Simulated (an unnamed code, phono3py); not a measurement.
# ZnS (F-43m): thermal conductivity with phono3py, part 2 of 5

Aim: with force constants in hand, see how mesh, solver, isotopes and boundaries change the conductivity of ZnS.

Measurements to reproduce:
- thermal conductivity 27 W/m/K near room temperature (given in “Combining the AFLOW GIBBS and Elastic Libraries to efficiently and robustly screen thermo-mechanical properties of solids”, 2017, arXiv:1611.05714)

The unnamed code and phono3py 4.10.0; DFT r2SCAN, scalar-relativistic, plane waves, PAW (the session's first sound run).

So far, κ at 300 K (W/m/K): step 3 (relaxation-time solution) 41.0; step 5 (isotopes none) 50.0.

The database entry behind the starting cell differs from other determinations of this structure, so it need not match the best structure at room temperature.

## Step 6: Another q-mesh, third order supercell 3×3×3, supercell 6×6×6

Level of this step: DFT r2SCAN, scalar-relativistic, plane waves, PAW; phono3py on the unnamed code's force constants (phono3py).

Only the q-mesh of the transport sums changes.

The input, phono3py.yaml:

```yaml
phono3py:
  version: "4.10.0"
  frequency_unit_conversion_factor: 15.633302
  symmetry_tolerance: 1.00000e-05

physical_unit:
  atomic_mass: "AMU"
  length: "angstrom"

space_group:
  type: "F-43m"
  number: 216
  Hall_symbol: "F -4 2 3"

primitive_matrix:
- [  1.000000000000000,  0.000000000000000,  0.000000000000000 ]
- [  0.000000000000000,  1.000000000000000,  0.000000000000000 ]
- [  0.000000000000000,  0.000000000000000,  1.000000000000000 ]

supercell_matrix:
- [   3,   0,   0 ]
- [   0,   3,   0 ]
- [   0,   0,   3 ]

# [primitive_cell block left out]
unit_cell:
  lattice:
  - [     0.000000000000000,     2.694531470000000,     2.694531470000000 ] # a
  - [     2.694531470000000,     0.000000000000000,     2.694531470000000 ] # b
  - [     2.694531470000000,     2.694531470000000,     0.000000000000000 ] # c
  points:
  - symbol: Zn # 1
    coordinates: [  0.250000000000000,  0.250000000000000,  0.250000000000000 ]
    mass: 65.380000
    reduced_to: 1
  - symbol: S # 2
    coordinates: [  0.000000000000000,  0.000000000000000,  0.000000000000000 ]
    mass: 32.060000
    reduced_to: 2

# [supercell block left out]
phonon_supercell_matrix:
- [   6,   0,   0 ]
- [   0,   6,   0 ]
- [   0,   0,   6 ]

# [phonon_primitive_cell block left out]
# [phonon_supercell block left out]
nac:
  born_effective_charge:
  - # 1 (Zn)
    - [  1.986998737500051,  0.000000000000000,  0.000000000000000 ]
    - [  0.000000000000000,  1.986998737500050,  0.000000000000000 ]
    - [  0.000000000000000,  0.000000000000000,  1.986998737500051 ]
  - # 2 (S)
    - [ -1.986998737500051,  0.000000000000000,  0.000000000000000 ]
    - [  0.000000000000000, -1.986998737500050,  0.000000000000000 ]
    - [  0.000000000000000,  0.000000000000000, -1.986998737500051 ]
  dielectric_constant:
    - [  5.429903000085194,  0.000000000000000,  0.000000000000000 ]
    - [  0.000000000000000,  5.429903000085195,  0.000000000000000 ]
    - [  0.000000000000000,  0.000000000000000,  5.429903000085194 ]
  unit_conversion_factor: 14.399645
```

Command:

```
phono3py phono3py.yaml --mesh 5 5 5 --br --isotope --ts 100 300 600
```

Output:

```text
[banner, memory and clock lines left out]
Rust backend (phonors) using rayon (8 threads).
Running in phono3py.load mode.
Spglib version 2.8.0
----------------------------- General settings -----------------------------
Run mode: conductivity-RTA
HDF5 data compression filter: gzip
Crystal structure was read from "phono3py.yaml".
Supercell (dim): [3 3 3]
Phonon supercell (dim-fc2): [6 6 6]
Primitive matrix:
  [1. 0. 0.]
  [0. 1. 0.]
  [0. 0. 1.]
Spacegroup: F-43m (216)
Use -v option to watch primitive cell, unit cell, and supercell structures.
NAC parameters were read from "phono3py.yaml".
fc3 was read from "fc3.hdf5".
fc2 was read from "fc2.hdf5".
----------------------------- Force constants ------------------------------
Max drift of fc3: -0.00090000 (xzy) -0.00090000 (xzy) -0.00090000 (xyz)
Max drift of fc2: 0.00040000 (zz) 0.00040000 (zz)
--------------------------- Calculation settings ---------------------------
Non-analytical term correction (NAC): True
NAC unit conversion factor:  14.39964
BZ integration: Tetrahedron-method
Temperature:  100.0  300.0  600.0
Cutoff frequency: 0.01
Mesh sampling: [ 5 5 5 ]
Generating grid system ... [ 5 5 5 ]
fc3-r2q-transformation over three atoms: True
========================== Warning ==========================
 Phonon frequency of band index 1 at Gamma is calculated to be 0.031675.
 But this frequency is forced to be zero.
========================== Warning ==========================
 Phonon frequency of band index 2 at Gamma is calculated to be 0.031675.
 But this frequency is forced to be zero.
========================== Warning ==========================
 Phonon frequency of band index 3 at Gamma is calculated to be 0.031675.
 But this frequency is forced to be zero.
--------------------------- Phonon calculations ----------------------------
  PRB 50, 13035(R) (1994), PRB 55, 10355 (1997)
  G-cutoff distance: 1.22, Number of G-points: 307, Lambda: 0.30
Running harmonic phonon calculations...
-------------------- Lattice thermal conductivity (RTA) --------------------
Running heat capacity calculations...
Running velocity calculations...
Running isotope scattering calculations with tetrahedron method...
======================= Grid point 0 (1/10) =======================
q-point: ( 0.00  0.00  0.00)
Boundary mean free path (millimeter): 1000.000
Mass variance parameters: 5.98e-04 1.65e-04
Number of triplets: 10
Frequency     group velocity (x, y, z)     |gv|
   0.032   (   0.000    0.000   -0.000)    0.000
   0.032   (  -0.000    0.000   -0.000)    0.000
   0.032   (  -0.000    0.000   -0.000)    0.000
   8.192   (  -0.000    0.000   -0.000)    0.000
   8.192   (   0.000    0.000   -0.000)    0.000
   8.192   (   0.000    0.000    0.000)    0.000
======================= Grid point 1 (2/10) =======================
q-point: ( 0.20  0.00  0.00)
Boundary mean free path (millimeter): 1000.000
Mass variance parameters: 5.98e-04 1.65e-04
Number of triplets: 19
Frequency     group velocity (x, y, z)     |gv|
   1.513   ( -10.351   10.351   10.351)   17.929
   1.513   ( -10.351   10.351   10.351)   17.929
   3.522   ( -26.080   26.080   26.080)   45.172
   8.353   (  -2.269    2.269    2.269)    3.931
   8.353   (  -2.269    2.269    2.269)    3.931
  10.224   (   0.591   -0.591   -0.591)    1.024
[7 grid points left out]
======================= Grid point 40 (10/10) =======================
q-point: ( 0.60  0.40  0.20)
Boundary mean free path (millimeter): 1000.000
Mass variance parameters: 5.98e-04 1.65e-04
Number of triplets: 39
Frequency     group velocity (x, y, z)     |gv|
   2.971   (  -0.000    0.165    7.238)    7.240
   3.486   (  -0.000    9.490    2.872)    9.915
   5.636   (   0.000   -2.634    9.257)    9.625
   9.053   (  -0.000   -1.603    4.464)    4.743
   9.283   (  -0.000    1.062    2.970)    3.154
  10.070   (   0.000    2.494   -0.546)    2.553
=================== End of collection of collisions ===================
----------- Thermal conductivity (W/m-k) with tetrahedron method -----------
#  T(K)        xx         yy         zz         yz         xz         xy
  100.0      76.275     76.275     76.275      0.000     -0.000     -0.000
  300.0      18.775     18.775     18.775      0.000     -0.000     -0.000
  600.0       9.467      9.467      9.467      0.000     -0.000     -0.000

Thermal conductivity related properties were written into
"kappa-m555.hdf5".
Summary of calculation was written in "phono3py.yaml".
```

Wall time 2.2 s (8 threads of Arm Neoverse V1, shared host); peak memory 0.1 GiB; 2.2 s of CPU time.

Numbers from this step:

```yaml
kappa_at_300_k: 18.78 W/m/K
kappa_xx_yy_zz_at_300_k: 18.78, 18.78, 18.78 W/m/K
```

W/m/K. Kappa, by row:

| T (K) | xx | yy | zz | yz | xz | xy |
| --- | --- | --- | --- | --- | --- | --- |
| 100 | 76.28 | 76.28 | 76.28 | 0 | 0 | 0 |
| 300 | 18.78 | 18.78 | 18.78 | 0 | 0 | 0 |
| 600 | 9.467 | 9.467 | 9.467 | 0 | 0 | 0 |

This mesh is far too coarse for the transport sums: κ at 300 K comes out at 18.8 against 41.0 W/(m K) in the base run.

## Step 7: Another q-mesh, third order supercell 3×3×3, supercell 6×6×6 (run 2)

Only the q-mesh of the transport sums changes.

phono3py.yaml is that of step 6.

Command:

```
phono3py phono3py.yaml --mesh 7 7 7 --br --isotope --ts 100 300 600
```

Output:

```text
[banner, memory and clock lines left out]
Rust backend (phonors) using rayon (8 threads).
Running in phono3py.load mode.
Spglib version 2.8.0
----------------------------- General settings -----------------------------
Run mode: conductivity-RTA
HDF5 data compression filter: gzip
Crystal structure was read from "phono3py.yaml".
Supercell (dim): [3 3 3]
Phonon supercell (dim-fc2): [6 6 6]
Primitive matrix:
  [1. 0. 0.]
  [0. 1. 0.]
  [0. 0. 1.]
Spacegroup: F-43m (216)
Use -v option to watch primitive cell, unit cell, and supercell structures.
[...]
9.320   (   3.026    0.641    0.000)    3.094
  10.091   (  -1.480    0.896    0.000)    1.730
=================== End of collection of collisions ===================
----------- Thermal conductivity (W/m-k) with tetrahedron method -----------
#  T(K)        xx         yy         zz         yz         xz         xy
  100.0     104.402    104.402    104.402      0.000     -0.000     -0.000
  300.0      29.353     29.353     29.353      0.000     -0.000     -0.000
  600.0      15.661     15.661     15.661      0.000     -0.000     -0.000

Thermal conductivity related properties were written into
"kappa-m777.hdf5".
Summary of calculation was written in "phono3py.yaml".
```

Wall time 2.2 s (8 threads); peak memory 0.1 GiB; 2.8 s of CPU time.

This mesh is far too coarse for the transport sums: κ at 300 K comes out at 29.4 against 41.0 W/(m K) in the base run.

## Step 8: Another q-mesh, third order supercell 3×3×3, supercell 6×6×6 (run 3)

Only the q-mesh of the transport sums changes.

phono3py.yaml is that of step 7.

Command:

```
phono3py phono3py.yaml --mesh 11 11 11 --br --isotope --ts 100 300 600
```

Output:

```text
[banner, memory and clock lines left out]
Rust backend (phonors) using rayon (8 threads).
Running in phono3py.load mode.
Spglib version 2.8.0
----------------------------- General settings -----------------------------
Run mode: conductivity-RTA
HDF5 data compression filter: gzip
Crystal structure was read from "phono3py.yaml".
Supercell (dim): [3 3 3]
Phonon supercell (dim-fc2): [6 6 6]
Primitive matrix:
  [1. 0. 0.]
  [0. 1. 0.]
  [0. 0. 1.]
Spacegroup: F-43m (216)
Use -v option to watch primitive cell, unit cell, and supercell structures.
[...]
9.352   (   2.780    0.539    0.000)    2.832
  10.083   (  -1.036    0.759    0.000)    1.284
=================== End of collection of collisions ===================
----------- Thermal conductivity (W/m-k) with tetrahedron method -----------
#  T(K)        xx         yy         zz         yz         xz         xy
  100.0     135.189    135.189    135.189      0.000     -0.000     -0.000
  300.0      38.346     38.346     38.346      0.000     -0.000     -0.000
  600.0      19.752     19.752     19.752      0.000     -0.000     -0.000

Thermal conductivity related properties were written into
"kappa-m111111.hdf5".
Summary of calculation was written in "phono3py.yaml".
```

Wall time 4.6 s (8 threads); peak memory 0.1 GiB; 11 s of CPU time.

W/m/K. Kappa, by row:

| T (K) | xx | yy | zz | yz | xz | xy |
| --- | --- | --- | --- | --- | --- | --- |
| 100 | 135.2 | 135.2 | 135.2 | 0 | 0 | 0 |
| 300 | 38.35 | 38.35 | 38.35 | 0 | 0 | 0 |
| 600 | 19.75 | 19.75 | 19.75 | 0 | 0 | 0 |

κ at 300 K goes from 41.0 in the base run to 38.4 W/(m K).

## Step 9: Another q-mesh, third order supercell 3×3×3, supercell 6×6×6 (run 4)

Only the q-mesh of the transport sums changes.

phono3py.yaml is that of step 8.

Command:

```
phono3py phono3py.yaml --mesh 13 13 13 --br --isotope --ts 100 300 600
```

Output:

```text
[banner, memory and clock lines left out]
Rust backend (phonors) using rayon (8 threads).
Running in phono3py.load mode.
Spglib version 2.8.0
----------------------------- General settings -----------------------------
Run mode: conductivity-RTA
HDF5 data compression filter: gzip
Crystal structure was read from "phono3py.yaml".
Supercell (dim): [3 3 3]
Phonon supercell (dim-fc2): [6 6 6]
Primitive matrix:
  [1. 0. 0.]
  [0. 1. 0.]
  [0. 0. 1.]
Spacegroup: F-43m (216)
Use -v option to watch primitive cell, unit cell, and supercell structures.
[...]
9.360   (  -0.000    0.387    2.439)    2.470
  10.079   (  -0.000    1.078   -0.513)    1.193
=================== End of collection of collisions ===================
----------- Thermal conductivity (W/m-k) with tetrahedron method -----------
#  T(K)        xx         yy         zz         yz         xz         xy
  100.0     139.980    139.980    139.980      0.000     -0.000     -0.000
  300.0      38.611     38.611     38.611      0.000     -0.000     -0.000
  600.0      20.092     20.092     20.092      0.000     -0.000     -0.000

Thermal conductivity related properties were written into
"kappa-m131313.hdf5".
Summary of calculation was written in "phono3py.yaml".
```

Elapsed: 9.3 s, on 8 threads; peak memory 0.1 GiB; 25 s of CPU time.

W/m/K. Kappa, by row:

| T (K) | xx | yy | zz | yz | xz | xy |
| --- | --- | --- | --- | --- | --- | --- |
| 100 | 140 | 140 | 140 | 0 | 0 | 0 |
| 300 | 38.61 | 38.61 | 38.61 | 0 | 0 | 0 |
| 600 | 20.09 | 20.09 | 20.09 | 0 | 0 | 0 |

κ at 300 K goes from 41.0 in the base run to 38.6 W/(m K).

## Step 10: Another q-mesh, third order supercell 3×3×3, supercell 6×6×6 (run 5)

Only the q-mesh of the transport sums changes.

phono3py.yaml is that of step 9.

Command:

```
phono3py phono3py.yaml --mesh 23 23 23 --br --isotope --ts 100 300 600
```

Output:

```text
[banner, memory and clock lines left out]
Rust backend (phonors) using rayon (8 threads).
Running in phono3py.load mode.
Spglib version 2.8.0
----------------------------- General settings -----------------------------
Run mode: conductivity-RTA
HDF5 data compression filter: gzip
Crystal structure was read from "phono3py.yaml".
Supercell (dim): [3 3 3]
Phonon supercell (dim-fc2): [6 6 6]
Primitive matrix:
  [1. 0. 0.]
  [0. 1. 0.]
  [0. 0. 1.]
Spacegroup: F-43m (216)
Use -v option to watch primitive cell, unit cell, and supercell structures.
[...]
9.373   (   1.547    0.276    0.000)    1.571
  10.079   (  -0.488    0.454    0.000)    0.667
=================== End of collection of collisions ===================
----------- Thermal conductivity (W/m-k) with tetrahedron method -----------
#  T(K)        xx         yy         zz         yz         xz         xy
  100.0     154.821    154.821    154.821      0.000     -0.000     -0.000
  300.0      41.395     41.395     41.395      0.000     -0.000     -0.000
  600.0      21.194     21.194     21.194      0.000     -0.000     -0.000

Thermal conductivity related properties were written into
"kappa-m232323.hdf5".
Summary of calculation was written in "phono3py.yaml".
```

Elapsed: 1.7 min, on 8 threads; peak memory 0.11 GiB.

κ at 300 K goes from 41.0 in the base run to 41.4 W/(m K).

## Step 11: Another q-mesh, third order supercell 3×3×3, supercell 6×6×6 (run 6)

Only the q-mesh of the transport sums changes.

phono3py.yaml is that of step 10.

Command:

```
phono3py phono3py.yaml --mesh 29 29 29 --br --isotope --ts 100 300 600
```

Output:

```text
[banner, memory and clock lines left out]
Rust backend (phonors) using rayon (8 threads).
Running in phono3py.load mode.
Spglib version 2.8.0
----------------------------- General settings -----------------------------
Run mode: conductivity-RTA
HDF5 data compression filter: gzip
Crystal structure was read from "phono3py.yaml".
Supercell (dim): [3 3 3]
Phonon supercell (dim-fc2): [6 6 6]
Primitive matrix:
  [1. 0. 0.]
  [0. 1. 0.]
  [0. 0. 1.]
Spacegroup: F-43m (216)
Use -v option to watch primitive cell, unit cell, and supercell structures.
[...]
9.376   (   0.000    0.194    1.221)    1.236
  10.078   (  -0.000    0.457   -0.299)    0.546
=================== End of collection of collisions ===================
----------- Thermal conductivity (W/m-k) with tetrahedron method -----------
#  T(K)        xx         yy         zz         yz         xz         xy
  100.0     162.946    162.946    162.946      0.000     -0.000     -0.000
  300.0      43.688     43.688     43.688      0.000     -0.000     -0.000
  600.0      22.411     22.411     22.411      0.000     -0.000     -0.000

Thermal conductivity related properties were written into
"kappa-m292929.hdf5".
Summary of calculation was written in "phono3py.yaml".
```

The job ended after 5.6 min (8 threads; peak memory 0.14 GiB; 41 min of CPU time).

W/m/K. Kappa, by row:

| T (K) | xx | yy | zz | yz | xz | xy |
| --- | --- | --- | --- | --- | --- | --- |
| 100 | 162.9 | 162.9 | 162.9 | 0 | 0 | 0 |
| 300 | 43.69 | 43.69 | 43.69 | 0 | 0 | 0 |
| 600 | 22.41 | 22.41 | 22.41 | 0 | 0 | 0 |

κ at 300 K goes from 41.0 in the base run to 43.7 W/(m K).

## Step 12: Mesh convergence

This step: DFT r2SCAN, scalar-relativistic, plane waves, PAW (phono3py 4.10.0).

Series, by row:

| mesh points along each axis | kappa at 100 K (W/m/K) | kappa at 300 K (W/m/K) | kappa at 600 K (W/m/K) | seconds |
| --- | --- | --- | --- | --- |
| 5 | 76.28 | 18.78 | 9.467 | 2.2 |
| 7 | 104.4 | 29.35 | 15.66 | 2.19 |
| 11 | 135.2 | 38.35 | 19.75 | 4.64 |
| 13 | 140 | 38.61 | 20.09 | 9.34 |
| 19 | 154 | 41.05 | 21.05 | 54.22 |
| 23 | 154.8 | 41.4 | 21.19 | 101.1 |
| 29 | 162.9 | 43.69 | 22.41 | 336.4 |

(Part 2 of 5 ends here.)

[Long decimals in the printed logs are rounded to 6 places.]

[Logs are printed without paths, hosts, clocks, repeated set-up lines and the standing remarks that a program may print on its own settings, such as how far it seeks lower states.]

[Hosts, paths, dates, database ids (printed as entryN), source tags and the programs' standing remarks are cut or masked in the printed files.]

[Where the starting crystal was built by hand or by swapping elements, it need not be the compound's stable phase.]

[A step with changed settings may run another functional than the one named; its input shows which.]

[Pressures of single members of a volume series are the stress at the run's cutoff; with an incomplete basis they can lie off −dE/dV of the same runs, and they are not shown converged.]
